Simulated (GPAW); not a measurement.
**Cost against accuracy in the optics of SnTe**

Settings are changed, step by step, from a base run on SnTe. The cell comes from an older database entry, whose edges can differ from later determinations, mostly by under a per cent.

Method: DFT, LDA, plane-wave PAW (GPAW data sets), scalar-relativistic, RPA, optical limit, in GPAW 26.7.0.

This is a report of a sequence of runs, with most program output left out.

The database entry behind the starting cell differs from later determinations by our own check (about 0.3 % short), so it need not match the best structure at ambient conditions.

## (1) Starting point

Symmetry: Fm-3m, No. 225, cubic system. Conventional cell: a = 6.302 Å, b = 6.302 Å, c = 6.302 Å, α = 90.00°, β = 90.00°, γ = 90.00°. Nearest to Te lie 6 Sn at 3.15 Å. Nearest to Sn lie 6 Te at 3.15 Å. Farther neighbours and most contacts between anions are not listed.

As a file:

```cif
data_structure
_symmetry_space_group_name_H-M 'Fm-3m'
_symmetry_Int_Tables_number 225
_cell_length_a 6.3017
_cell_length_b 6.3017
_cell_length_c 6.3017
_cell_angle_alpha 90.000
_cell_angle_beta 90.000
_cell_angle_gamma 90.000
_cell_volume 250.25
loop_
_atom_site_label
_atom_site_type_symbol
_atom_site_symmetry_multiplicity
_atom_site_Wyckoff_symbol
_atom_site_fract_x
_atom_site_fract_y
_atom_site_fract_z
_atom_site_occupancy
Te1 Te 4 b 0.50000 0.00000 0.00000 1
Sn1 Sn 4 a 0.00000 0.00000 0.00000 1
```

## (2) Ground state

The self-consistent density comes first; it also tells whether there is a gap, which decides the occupations and the need for a Drude term.

This step: DFT, LDA, plane-wave PAW (GPAW data sets), scalar-relativistic, ground state (GPAW 26.7.0).

Input file gs.py:

```python
from ase import Atoms
from ase.dft.bandgap import bandgap
from gpaw import GPAW, PW, FermiDirac

atoms = Atoms(['Te', 'Sn'],
              cell=[[0.000000000000, 3.150850000000, 3.150850000000],
                    [3.150850000000, 0.000000000000, 3.150850000000],
                    [3.150850000000, 3.150850000000, 0.000000000000]],
              scaled_positions=[[0.500000000000, 0.500000000000, 0.500000000000],
                                [0.000000000000, 0.000000000000, 0.000000000000]],
              pbc=[True, True, True])
atoms.calc = GPAW(mode=PW(500), xc='LDA', kpts={'size': (6, 6, 6), 'gamma': True},
                  occupations=FermiDirac(0.05), maxiter=150, txt='gs.txt')
print('energy (eV)', atoms.get_potential_energy())
print('Fermi level (eV)', atoms.calc.get_fermi_level())
print('valence electrons', atoms.calc.get_number_of_electrons())
print('gap (eV)', bandgap(atoms.calc, output=None)[0])
print('direct gap (eV)', bandgap(atoms.calc, direct=True, output=None)[0])
atoms.calc.write('gs.gpw')
```

The run is started by

```sh
$ OMP_NUM_THREADS=1 python gs.py
```

Elapsed: 6.4 s, on 1 thread of Arm Neoverse V1, shared host; peak memory 0.14 GiB.

Read-outs, printed or worked out from the files:

| Item | Value |
| --- | --- |
| energy | -9.118 eV |
| Fermi energy | 6.121 eV |
| electrons | 20 |

The gap, 0.11 eV, is so small that the occupations stay smeared, and the carriers that the smearing makes get a Drude term.

## (3) Bands for the response

The response needs many more empty bands than the density does.

This step: DFT, LDA, plane-wave PAW (GPAW data sets), scalar-relativistic, bands at fixed density (GPAW 26.7.0).

Input file nscf.py:

```python
from ase.dft.bandgap import bandgap
from gpaw import GPAW, FermiDirac

calc = GPAW('gs.gpw').fixed_density(kpts={'size': (18, 18, 18), 'gamma': True}, nbands=47, convergence={'bands': 41},
                                    occupations=FermiDirac(0.05), txt='nscf.txt')
print('gap (eV)', bandgap(calc, output=None)[0])
print('direct gap (eV)', bandgap(calc, direct=True, output=None)[0])
print('top band over the Fermi level (eV)', min(calc.get_eigenvalues(kpt=k)[40] for k in range(len(calc.get_ibz_k_points()))) - calc.get_fermi_level())
calc.write('full.gpw', mode='all')
```

The run is started by

```sh
$ OMP_NUM_THREADS=1 python nscf.py
```

It took 6.6 min on 1 thread; peak memory 0.45 GiB.

## (4) Dielectric function, RPA

Transitions between filled and empty bands, summed over the zone, give the optical response, so mesh, band count and broadening shape it.

The induced potential is part of this response.

This step: DFT, LDA, plane-wave PAW (GPAW data sets), scalar-relativistic, RPA, optical limit (GPAW 26.7.0).

Input file df.py:

```python
from gpaw.response.df import DielectricFunction

df = DielectricFunction('full.gpw', frequencies={'type': 'nonlinear', 'domega0': 0.03, 'omega2': 8},
                        ecut=50,
                        eta=0.1,
                        nbands=41,
                        rate=0.1,
                        txt='df.txt')
for direction in ['x']:
    df.get_dielectric_function(xc='RPA', direction=direction, filename=f'df_{direction}.csv')
```

The run is started by

```sh
$ OMP_NUM_THREADS=1 python df.py
```

Run time: 63 s. Hardware: 1 thread; peak memory 0.33 GiB.

This step gave:

```
main peak of the optical conductivity above 1 eV, first axis : 1.505 eV
```

Table of Im ε, E ∥ x by photon energy; read off at these points:

```
photon energy (eV)  Im ε, E ∥ x
               0.5         20.9
               1.0         59.1
               1.5         83.0
               2.0         36.9
               2.5         22.3
               3.0         9.23
               3.5         6.47
               4.0         3.16
               4.5         2.32
               5.0         2.17
               5.5         3.47
               6.0         4.19
               6.5         4.27
               7.0         3.72
               7.5         2.76
               8.0         1.93
               8.5         1.54
               9.0         1.34
               9.5         1.16
              10.0         1.10
              10.5        0.878
              11.0        0.763
              11.5        0.708
              12.0        0.576
              12.5        0.542
              13.0        0.501
              13.5        0.377
              14.0        0.338
              14.5        0.297
```

The Im ε, E ∥ x has its highest peak at 1.49 eV.

## (5) Carrier damping, 0.4 eV

The carriers' scattering rate is a typed number in the Drude term.

Changes to df.py since step 4:

```diff
@@ -6,3 +6,3 @@
                         nbands=41,
-                        rate=0.1,
+                        rate=0.4,
                         txt='df.txt')
```

The run is started by

```sh
$ OMP_NUM_THREADS=1 python df.py
```

Wall time 63 s (1 thread); peak memory 0.33 GiB.

The runs together. Table of Im ε by photon energy; read off at these points:

```
photon energy (eV)  base run  carrier damping, 0.4 eV
               0.5      20.9                        -
               1.0      59.1                        -
               1.5      83.0                     83.0
               2.0      36.9                     37.0
               2.5      22.3                     22.3
               3.0      9.23                     9.23
               3.5      6.47                     6.47
               4.0      3.16                     3.17
               4.5      2.32                     2.32
               5.0      2.17                     2.17
               5.5      3.47                     3.47
               6.0      4.19                     4.19
               6.5      4.27                     4.27
               7.0      3.72                     3.72
               7.5      2.76                     2.76
               8.0      1.93                     1.93
               8.5      1.54                     1.54
               9.0      1.34                     1.34
               9.5      1.16                     1.16
              10.0      1.10                     1.10
              10.5     0.878                    0.878
              11.0     0.763                    0.763
              11.5     0.708                    0.708
              12.0     0.576                    0.576
              12.5     0.542                    0.542
              13.0     0.501                    0.501
              13.5     0.377                    0.377
              14.0     0.338                    0.338
              14.5     0.297                    0.297
```

The conductivity's main peak above 1 eV stays at 1.51 eV, at about the same cost with the bands' step included (this step alone took 63 s, against 63 s).

The Im ε (base run) has its highest peak at 1.49 eV.

## (6) Local-field cutoff, 130 eV

Local fields come from the short-wavelength part of the response; the cutoff sets how many plane waves describe it.

Input file df.py:

```python
from gpaw.response.df import DielectricFunction

df = DielectricFunction('full.gpw', frequencies={'type': 'nonlinear', 'domega0': 0.03, 'omega2': 8},
                        ecut=130,
                        eta=0.1,
                        nbands=41,
                        rate=0.1,
                        txt='df.txt')
for direction in ['x']:
    df.get_dielectric_function(xc='RPA', direction=direction, filename=f'df_{direction}.csv')
```

The run is started by

```sh
$ OMP_NUM_THREADS=1 python df.py
```

The job ended after 79 s (1 thread; peak memory 0.95 GiB).

The runs together. The Im ε by photon energy; read off at these points:

```csv
photon energy (eV),base run,"local-field cutoff, 130 eV"
0.5,20.9,20.8
1.0,59.1,59.0
1.5,83.0,82.9
2.0,36.9,36.9
2.5,22.3,22.3
3.0,9.23,9.24
3.5,6.47,6.48
4.0,3.16,3.17
4.5,2.32,2.32
5.0,2.17,2.17
5.5,3.47,3.47
6.0,4.19,4.19
6.5,4.27,4.27
7.0,3.72,3.72
7.5,2.76,2.76
8.0,1.93,1.93
8.5,1.54,1.54
9.0,1.34,1.34
9.5,1.16,1.16
10.0,1.10,1.10
10.5,0.878,0.878
11.0,0.763,0.763
11.5,0.708,0.708
12.0,0.576,0.576
12.5,0.542,0.542
13.0,0.501,0.501
13.5,0.377,0.377
14.0,0.338,0.338
14.5,0.297,0.296
```

The conductivity's main peak above 1 eV stays at 1.51 eV, at about the same cost with the bands' step included (this step alone took 79 s, against 63 s).

The Im ε (base run) has its highest peak at 1.49 eV.

## (7) One more variant

In this try the input is made faulty on purpose, to show what that does.

Input file df.py:

```python
from gpaw.response.df import DielectricFunction

df = DielectricFunction('full.gpw', frequencies={'type': 'nonlinear', 'domega0': 0.03, 'omega2': 8},
                        ecut=50,
                        eta=0.1,
                        nbands=41,
                        rate=0.1,
                        txt='df.txt')
for direction in ['w']:
    df.get_dielectric_function(xc='RPA', direction=direction, filename=f'df_{direction}.csv')
```

The run is started by

```sh
$ OMP_NUM_THREADS=1 python df.py
```

Elapsed: 63 s, on 1 thread; peak memory 0.33 GiB.

The run ended with an error.

The fault put into the input: a direction that is no axis.

The base run's input doesn't have this fault.

## (8) ALDA kernel

The adiabatic LDA kernel adds short-range exchange and correlation to the response; in crystals it binds no excitons.

This step: DFT, LDA, plane-wave PAW (GPAW data sets), scalar-relativistic, linear-response TDDFT with the ALDA kernel, optical limit (GPAW 26.7.0).

Changes to df.py since step 7:

```diff
@@ -8,3 +8,3 @@
                         txt='df.txt')
-for direction in ['w']:
-    df.get_dielectric_function(xc='RPA', direction=direction, filename=f'df_{direction}.csv')
+for direction in ['x']:
+    df.get_dielectric_function(xc='ALDA', direction=direction, filename=f'df_{direction}.csv')
```

The run is started by

```sh
$ OMP_NUM_THREADS=1 python df.py
```

Run time: 66 s. Hardware: 1 thread; peak memory 0.69 GiB.

Numbers from this step:

- main peak of the optical conductivity above 1 eV, first axis: 1.498 eV

The runs together. Im ε against photon energy; read off at these points:

```
photon energy (eV)  base run  ALDA kernel
               0.5      20.9         21.4
               1.0      59.1         61.6
               1.5      83.0         86.0
               2.0      36.9         37.3
               2.5      22.3         21.8
               3.0      9.23         8.99
               3.5      6.47         6.35
               4.0      3.16         3.09
               4.5      2.32         2.33
               5.0      2.17         2.26
               5.5      3.47         3.86
               6.0      4.19         4.68
               6.5      4.27         4.67
               7.0      3.72         3.85
               7.5      2.76         2.81
               8.0      1.93         1.94
               8.5      1.54         1.62
               9.0      1.34         1.36
               9.5      1.16         1.16
              10.0      1.10         1.11
              10.5     0.878        0.879
              11.0     0.763        0.754
              11.5     0.708        0.688
              12.0     0.576        0.557
              12.5     0.542        0.519
              13.0     0.501        0.477
              13.5     0.377        0.355
              14.0     0.338        0.328
              14.5     0.297        0.292
```

The conductivity's main peak above 1 eV goes from 1.51 to 1.50 eV, at about the same cost with the bands' step included (this step alone took 66 s, against 63 s).

The Im ε (base run) has its highest peak at 1.49 eV.

## (9) The ladder

Missteps, static runs and runs along another axis are left out of this table.

Times include the step that made the bands; memory is that of the last step alone.

Times are for 1 thread of Arm Neoverse V1, shared host. The series side by side:

```
no.                         run  main peak of the optical conductivity above 1 eV, first axis (eV)     time  memory (GiB)
  1    dielectric function, RPA                                                              1.505  7.7 min          0.33
  2     carrier damping, 0.4 eV                                                              1.505  7.7 min          0.33
  3  local-field cutoff, 130 eV                                                              1.505    8 min          0.95
  4                 ALDA kernel                                                              1.498  7.8 min          0.69
```

## (10) Outcome

```
main peak of the optical conductivity above 1 eV, first axis : 1.51 eV
```

In words: The conductivity's main peak above 1 eV changes by under 1 % in “ALDA kernel”, “local-field cutoff, 130 eV” and “carrier damping, 0.4 eV”. The carriers' damping of 0.1 eV is typed, not computed; it shapes the response at the lowest energies. Spin-orbit coupling is left out although heavy atoms are present. The sum runs over mesh points, so small or evenly spaced maxima can still be ripples of the mesh. The gap is so small that the smearing puts carriers across it; at a true gap they would be absent, and excitons are missing too. GPAW's carrier term has the form −ωp²/(ω + i·rate)², which damps like twice the rate and fails at low energy, so the curves leave the lowest energies out.

[Machine, clock and banner lines and Python warnings are left out of the logs.]

[Logs are printed without paths, hosts, clocks, repeated set-up lines and the standing remarks that a program may print on its own settings, such as how far it seeks lower states.]

[Hosts, paths, dates, database ids (printed as entryN), source tags and the programs' standing remarks are cut or masked in the printed files.]
